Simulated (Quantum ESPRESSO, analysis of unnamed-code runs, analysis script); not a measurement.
# Ge_Al in AlN (P6_3mc): levels and formation energies (Quantum ESPRESSO)

Aim: transition levels and formation energies of Ge_Al in AlN (P6_3mc), from a cell of 72 host atoms with 1 Al taken out and 1 Ge put in.

Program: Quantum ESPRESSO 7.5. Level of theory: Quantum ESPRESSO plane-wave DFT, PBEsol, GBRV 1.5 PBEsol potentials. Results are calculated unless marked as measured.

## 1. Set-up

The cell holds 72 atoms: 35 Al, 36 N and 1 Ge. Cell: a = 9.345 Å, b = 9.345 Å, c = 9.978 Å, α = 90.0°, β = 90.0°, γ = 120.0°. It derives from AlN (space group P6_3mc). Nearest the centre at fractional (0.444, 0.556, 0.500): Ge34 at 0.00 Å, N11 at 1.89 Å, N43 at 1.89 Å, N35 at 1.89 Å, N40 at 1.90 Å, Al9 at 3.08 Å, Al13 at 3.08 Å, Al41 at 3.08 Å.

As a file:

```
CELL_PARAMETERS angstrom
9.34497 0.00000 0.00000
-4.67248 8.09298 0.00000
0.00000 0.00000 9.97783
ATOMIC_POSITIONS crystal
Al 0.22222 0.11111 0.24956
Al 0.11111 0.22222 0.49956
N 0.22222 0.11111 0.44044
N 0.11111 0.22222 0.19044
Al 0.22222 0.11111 0.74956
Al 0.11111 0.22222 0.99956
N 0.22222 0.11111 0.94044
N 0.11111 0.22222 0.69044
Al 0.22222 0.44444 0.24956
Al 0.11111 0.55556 0.49956
N 0.22222 0.44444 0.44044
N 0.11111 0.55556 0.19044
Al 0.22222 0.44444 0.74956
Al 0.11111 0.55556 0.99956
N 0.22222 0.44444 0.94044
N 0.11111 0.55556 0.69044
Al 0.22222 0.77778 0.24956
Al 0.11111 0.88889 0.49956
N 0.22222 0.77778 0.44044
N 0.11111 0.88889 0.19044
Al 0.22222 0.77778 0.74956
Al 0.11111 0.88889 0.99956
N 0.22222 0.77778 0.94044
N 0.11111 0.88889 0.69044
Al 0.55556 0.11111 0.24956
Al 0.44444 0.22222 0.49956
N 0.55556 0.11111 0.44044
N 0.44444 0.22222 0.19044
Al 0.55556 0.11111 0.74956
Al 0.44444 0.22222 0.99956
N 0.55556 0.11111 0.94044
N 0.44444 0.22222 0.69044
Al 0.55556 0.44444 0.24956
Ge 0.44444 0.55556 0.49956
N 0.55556 0.44444 0.44044
N 0.44444 0.55556 0.19044
Al 0.55556 0.44444 0.74956
Al 0.44444 0.55556 0.99956
N 0.55556 0.44444 0.94044
N 0.44444 0.55556 0.69044
Al 0.55556 0.77778 0.24956
Al 0.44444 0.88889 0.49956
N 0.55556 0.77778 0.44044
N 0.44444 0.88889 0.19044
Al 0.55556 0.77778 0.74956
Al 0.44444 0.88889 0.99956
N 0.55556 0.77778 0.94044
N 0.44444 0.88889 0.69044
Al 0.88889 0.11111 0.24956
Al 0.77778 0.22222 0.49956
N 0.88889 0.11111 0.44044
N 0.77778 0.22222 0.19044
Al 0.88889 0.11111 0.74956
Al 0.77778 0.22222 0.99956
N 0.88889 0.11111 0.94044
N 0.77778 0.22222 0.69044
Al 0.88889 0.44444 0.24956
Al 0.77778 0.55556 0.49956
N 0.88889 0.44444 0.44044
N 0.77778 0.55556 0.19044
Al 0.88889 0.44444 0.74956
Al 0.77778 0.55556 0.99956
N 0.88889 0.44444 0.94044
N 0.77778 0.55556 0.69044
Al 0.88889 0.77778 0.24956
Al 0.77778 0.88889 0.49956
N 0.88889 0.77778 0.44044
N 0.77778 0.88889 0.19044
Al 0.88889 0.77778 0.74956
Al 0.77778 0.88889 0.99956
N 0.88889 0.77778 0.94044
N 0.77778 0.88889 0.69044
```

The host's dielectric constants go in as inputs: (4.51, 4.51, 4.73) along x, y and z for the electrons alone, (8.19, 8.19, 9.69) along x, y and z with the ions, from a response run on this crystal (DFPT, PBEsol, ph.x of Quantum ESPRESSO) at that run's own cell.

The cell's shortest repeat is 9.3 Å.

## 2. Quantum ESPRESSO: the charge states

Each charge needs its own total energy at its own relaxed structure. These runs start from structures relaxed at a lower cutoff in the same cell. A uniform background keeps charged cells neutral.

Method: Quantum ESPRESSO plane-wave DFT, PBEsol, GBRV 1.5 PBEsol potentials. One state in full; the table below says how the others differ.

Contents of pw.in:

```
&CONTROL
  calculation = 'relax'
  prefix = 'pwscf'
  outdir = './tmp'
  pseudo_dir = './pseudo'
  tprnfor = .true.
  disk_io = 'low'
  nstep = 70
  forc_conv_thr = 0.00097
  etot_conv_thr = 0.0001
/
&SYSTEM
  ibrav = 0
  nat = 72
  ntyp = 3
  ecutwfc = 40
  ecutrho = 324
  nbnd = 153
  occupations = 'fixed'
  tot_charge = 1
  nosym = .true.
/
&ELECTRONS
  conv_thr = 7d-08
  electron_maxstep = 100
  mixing_beta = 0.5
/
&IONS
  ion_dynamics = 'bfgs'
/
ATOMIC_SPECIES
Al    26.9815 al_pbesol_v1.uspp.F.UPF
N     14.0070 n_pbesol_v1.2.uspp.F.UPF
Ge    72.6300 ge_pbesol_v1.4.uspp.F.UPF
CELL_PARAMETERS angstrom
   9.3449669907   -0.0000000009    0.0000000000
  -4.6724836458    8.0929788935    0.0000000000
   0.0000000000    0.0000000000    9.9778323650
ATOMIC_POSITIONS angstrom
Al     1.5615453944    0.8962919365    2.4928641524
Al     0.0017681156    1.7744769760    4.9999485077
[... 6 atom lines left out ...]
Al     0.0023676080    3.5947563920    2.4639778575
[... 1 atom line left out ...]
N      0.0145416833    3.6074004738    4.4009886717
[... 1 atom line left out ...]
Al    -0.0227023993    3.5850031733    7.5021717641
[... 19 atom lines left out ...]
Al     3.1206620993    3.5952907065    2.4661032513
Ge     1.5559336641    4.4996554322    4.9992512066
N      3.0967588874    3.6123087406    4.4018151112
N      1.5640266446    4.4942881002    1.9100428964
Al     3.1399277757    3.5875223738    7.5005327412
[... 2 atom lines left out ...]
N      1.5593801017    4.4969704097    6.8816429246
Al     1.5615682273    6.2965176454    2.4641696624
[... 1 atom line left out ...]
N      1.5560658234    6.2806682115    4.4022416325
[... 1 atom line left out ...]
Al     1.5579137405    6.3253596105    7.5006670809
[... 26 atom lines left out ...]
N      3.1182352956    7.1938577765    6.8921357595
K_POINTS crystal
1
0.25 0.25 0.25 1.0
```

Contents of pp_potential.in:

```
&INPUTPP
  prefix = 'pwscf'
  outdir = './tmp'
  filplot = 'potential.dat'
  plot_num = 11
/
&PLOT
  nfile = 1
  filepp(1) = 'potential.dat'
  iflag = 3
  output_format = 6
  fileout = 'potential.cube'
/
```

Started as:

```sh
$ OMP_NUM_THREADS=1 mpirun -n 2 pw.x -in pw.in > pw.out
$ OMP_NUM_THREADS=1 mpirun -n 2 pp.x -in pp_potential.in > pp_potential.out
```

Output:

```text
[shortened: banners, details of potentials and solvers, and blank lines are left out]
     bravais-lattice index     =            0
     lattice parameter (alat)  =      17.6594  a.u.
     unit-cell volume          =    5092.3587 (a.u.)^3
     number of atoms/cell      =           72
     number of atomic types    =            3
     number of electrons       =       298.00
     number of Kohn-Sham states=          153
     kinetic-energy cutoff     =      40.0000  Ry
     charge density cutoff     =     324.0000  Ry
     scf convergence threshold =      7.0E-08
     mixing beta               =       0.5000
     number of iterations used =            8  plain     mixing
     energy convergence thresh.=      1.0E-04
     force convergence thresh. =      9.7E-04
     Exchange-correlation= SLA  PW   PSX  PSC
                           (   1   4  10   8   0   0   0)
     nstep                     =           70
     crystal axes: (cart. coord. in units of alat)
               a(1) = (   1.000000  -0.000000   0.000000 )
               a(2) = (  -0.500000   0.866025   0.000000 )
               a(3) = (   0.000000   0.000000   1.067723 )
     PseudoPot. # 1 for Al read from file:
     al_pbesol_v1.uspp.F.UPF
     Pseudo is Ultrasoft + core correction, Zval =  3.0
[...]
PseudoPot. # 2 for N  read from file:
     n_pbesol_v1.2.uspp.F.UPF
     Pseudo is Ultrasoft + core correction, Zval =  5.0
     PseudoPot. # 3 for Ge read from file:
     ge_pbesol_v1.4.uspp.F.UPF
     Pseudo is Ultrasoft + core correction, Zval = 14.0
[...]
atomic species   valence    mass     pseudopotential
     Al                3.00    26.98150     Al( 1.00)
[...]
Forces acting on atoms (cartesian axes, Ry/au):
     atom    1 type  1   force =    -0.00063936   -0.00008209   -0.00037656
[...]
Total force =     0.004283     Total SCF correction =     0.000131
[...]
number of scf cycles    =   1
     number of bfgs steps    =   0
     energy             new  =   -1178.0712295755 Ry
     new trust radius        =       0.0010196961 bohr
[...]
ATOMIC_POSITIONS (angstrom)
Al               1.5612070611        0.8962484980        2.4926648859
[...]
Self-consistent Calculation
     iteration #  1     ecut=    40.00 Ry     beta= 0.50
     total energy              =   -1178.07124398 Ry
     estimated scf accuracy    <       0.00000298 Ry
     iteration #  2     ecut=    40.00 Ry     beta= 0.50
     total energy              =   -1178.07124451 Ry
     estimated scf accuracy    <       0.00000027 Ry
     iteration #  3     ecut=    40.00 Ry     beta= 0.50
[...]
k = 0.2500 0.4330 0.2341 ( 21770 PWs)   bands (ev):
   -16.6350 -16.6325 -16.6315 -16.5287 -16.5257  -8.3329  -7.6263  -7.4173
[...]
highest occupied, lowest unoccupied level (ev):     6.8808   11.8785
!    total energy              =   -1178.07124456 Ry
     estimated scf accuracy    <       0.00000003 Ry
[...]
convergence has been achieved in   3 iterations
     Forces acting on atoms (cartesian axes, Ry/au):
     atom    1 type  1   force =    -0.00033074    0.00000937   -0.00017857
[...]
Total force =     0.002877     Total SCF correction =     0.000364
[...]
bfgs converged in   2 scf cycles and   1 bfgs steps
[...]
End of BFGS Geometry Optimization
     Final energy             =   -1178.0712445583 Ry
[...]
ATOMIC_POSITIONS (angstrom)
Al               1.5612070611        0.8962484980        2.4926648859
[...]
JOB DONE.
```

It took 2.4 min on 2 MPI ranks of Intel Xeon Platinum 8488C (Sapphire Rapids), shared host; peak memory 2 GiB.

The runs, on 2 MPI ranks of Intel Xeon Platinum 8488C (Sapphire Rapids), shared host:

| charge | moment held (μB) | k-points | occupations | outcome | force calls | largest force component (eV/Å) | time |
| --- | --- | --- | --- | --- | --- | --- | --- |
| +1 | no spin | one point at (¼, ¼, ¼) | fixed | converged | 2 | 0.017 | 2.4 min |
| 0 | 1 | one point at (¼, ¼, ¼) | fixed | converged | 3 | 0.023 | 6.5 min |

## 3. Corrections and levels

A charged cell interacts with its periodic copies and the background. The energy of a point charge, screened by the host's static dielectric constant, removes the leading part. The potential at far atoms (Gaussian weight of 0.7 Å), less the host's and less the model's, gives a shift, which enters times the charge.

The host is the defect-free supercell at the same k-points; band edges come from the unit cell, dense mesh. Chemical potentials: Al (fcc), Ge (diamond) and N (N2 molecule), in the same program.

Quantum ESPRESSO, by state, in eV:

| charge | moment (μB) | energy over the host, electrons at the valence top | point-charge term | shift at far sites | its spread | correction |
| --- | --- | --- | --- | --- | --- | --- |
| 0 | 1 | -2805.09 | 0.000 | 0.107 | 0.027 | 0.000 |
| +1 | 0 | -2809.60 | 0.261 | 0.101 | 0.024 | 0.361 |

Potentials at atomic sites for charge +1, some of the atoms:

| atom | distance from the model charge, at the starting site (Å) | potential less the host's (eV) | point-charge model (eV) |
| --- | --- | --- | --- |
| N35 | 1.869 | -0.369 | -0.368 |
| Al9 | 3.096 | 0.056 | -0.067 |
| Al45 | 3.111 | 0.047 | -0.065 |
| Al42 | 3.138 | 0.020 | -0.048 |
| N16 | 3.648 | 0.115 | 0.009 |
| N64 | 3.655 | 0.114 | 0.009 |
| N68 | 4.378 | 0.152 | 0.064 |
| Al5 | 4.386 | 0.206 | 0.064 |
| N47 | 4.758 | 0.148 | 0.062 |
| Al57 | 5.370 | 0.204 | 0.086 |
| Al61 | 5.378 | 0.194 | 0.086 |
| N71 | 5.690 | 0.215 | 0.112 |
| Al70 | 5.877 | 0.223 | 0.104 |
| N52 | 6.210 | 0.199 | 0.110 |
| Al54 | 7.342 | 0.261 | 0.130 |

Levels between the charges obtained, the lowest state of each, in eV from the valence top:

| level | corrected | uncorrected |
| --- | --- | --- |
| (+1/0) | 4.151 | 4.512 |

Limit set by the element alone; other compounds of these elements are not counted. Chemical potentials from the elements' reference states: Al 0.00 eV, N -2.98 eV, Ge 0.00 eV. Formation energies (Al-rich), with the Fermi level at the valence top and at the conduction bottom (gap 4.08 eV):

| charge | at valence top (eV) | at conduction bottom (eV) | correction included (eV) |
| --- | --- | --- | --- |
| +1 | 0.68 | 4.75 | 0.36 |
| 0 | 4.83 | 4.83 | 0.00 |

Fermi level (eV), lowest formation energy (eV) and a bar from the least value:
```
     0.00       0.68 
     0.37       1.05 ###
     0.74       1.42 #####
     1.11       1.79 ########
     1.48       2.16 ###########
     1.85       2.53 ##############
     2.22       2.90 ################
     2.59       3.27 ###################
     2.96       3.64 ######################
     3.33       4.01 #########################
     3.71       4.38 ###########################
     4.08       4.75 ##############################
```

Limit set by the element alone; other compounds of these elements are not counted. Chemical potentials from the elements' reference states: N 0.00 eV, Al -2.98 eV, Ge 0.00 eV. Formation energy by charge state (N-rich; gap 4.08 eV):

| charge | at valence top (eV) | at conduction bottom (eV) | correction included (eV) |
| --- | --- | --- | --- |
| +1 | -2.30 | 1.77 | 0.36 |
| 0 | 1.85 | 1.85 | 0.00 |

Fermi level (eV), lowest formation energy (eV) and a bar from the least value:
```
     0.00      -2.30 
     0.37      -1.93 ###
     0.74      -1.56 #####
     1.11      -1.19 ########
     1.48      -0.82 ###########
     1.85      -0.45 ##############
     2.22      -0.08 ################
     2.59       0.29 ###################
     2.96       0.66 ######################
     3.33       1.03 #########################
     3.71       1.40 ###########################
     4.08       1.77 ##############################
```

## 4. Results

```
gap of the host                                                                                            : 4.08 eV
formation energy at charge plus 1, Fermi level at the valence top, the exchanged atoms from their elements : 0.68 eV
```

In words: With Quantum ESPRESSO, Ge_Al has no stable level inside the gap between charges 0 and +1 (the lowest state changes at (+1/0) 4.15 eV), in a gap of 4.08 eV. The largest correction, 0.361 eV at charge +1, is 0.261 eV from the point charge and 0.101 eV from the shift. Of the steps between neighbouring charges, (+1/0) (4.15 eV) lies outside the gap. Where such a step puts a carrier into a host band, it costs more at these k-points than at the band edge (no band-filling term is applied), and its value means little; where the carrier stays bound, the too small gap or a large relaxation puts the step outside. At this k-point the host supercell misses the unit cell's energy on a dense mesh by 0.016 eV an atom, so the levels may move on a mesh. Under N-rich conditions the lowest formation energy of the charges run is negative for Fermi levels from 0.00 to 2.30 eV. The foreign element is taken from its own standard phase; compounds that it forms with the host's elements would lower its chemical potential, for oxides and fluorides by several eV, and raise these energies as much. Where the chemical potentials rest on the N2 molecule, as in the limit rich in that element, it is taken at 0 K, with no correction of the binding and no zero-point energy. What this leaves open: one k-point off the zone centre stands for the whole zone; PBEsol makes the gap too small and tends to spread out bound carriers.

[Logs are printed without paths, hosts, clocks, repeated set-up lines and the standing remarks that a program may print on its own settings, such as how far it seeks lower states.]

[Hosts, paths, dates, database ids (printed as entryN), source tags and the programs' standing remarks are cut or masked in the printed files.]

[Where a table of states has a column of steps, it counts the stored structures, which are thinned; the runs took as many ionic steps or more.]

[For some hosts the program warned that the k-mesh of the response run may be too coarse for force constants and the static dielectric constant; such warnings are not shown here.]
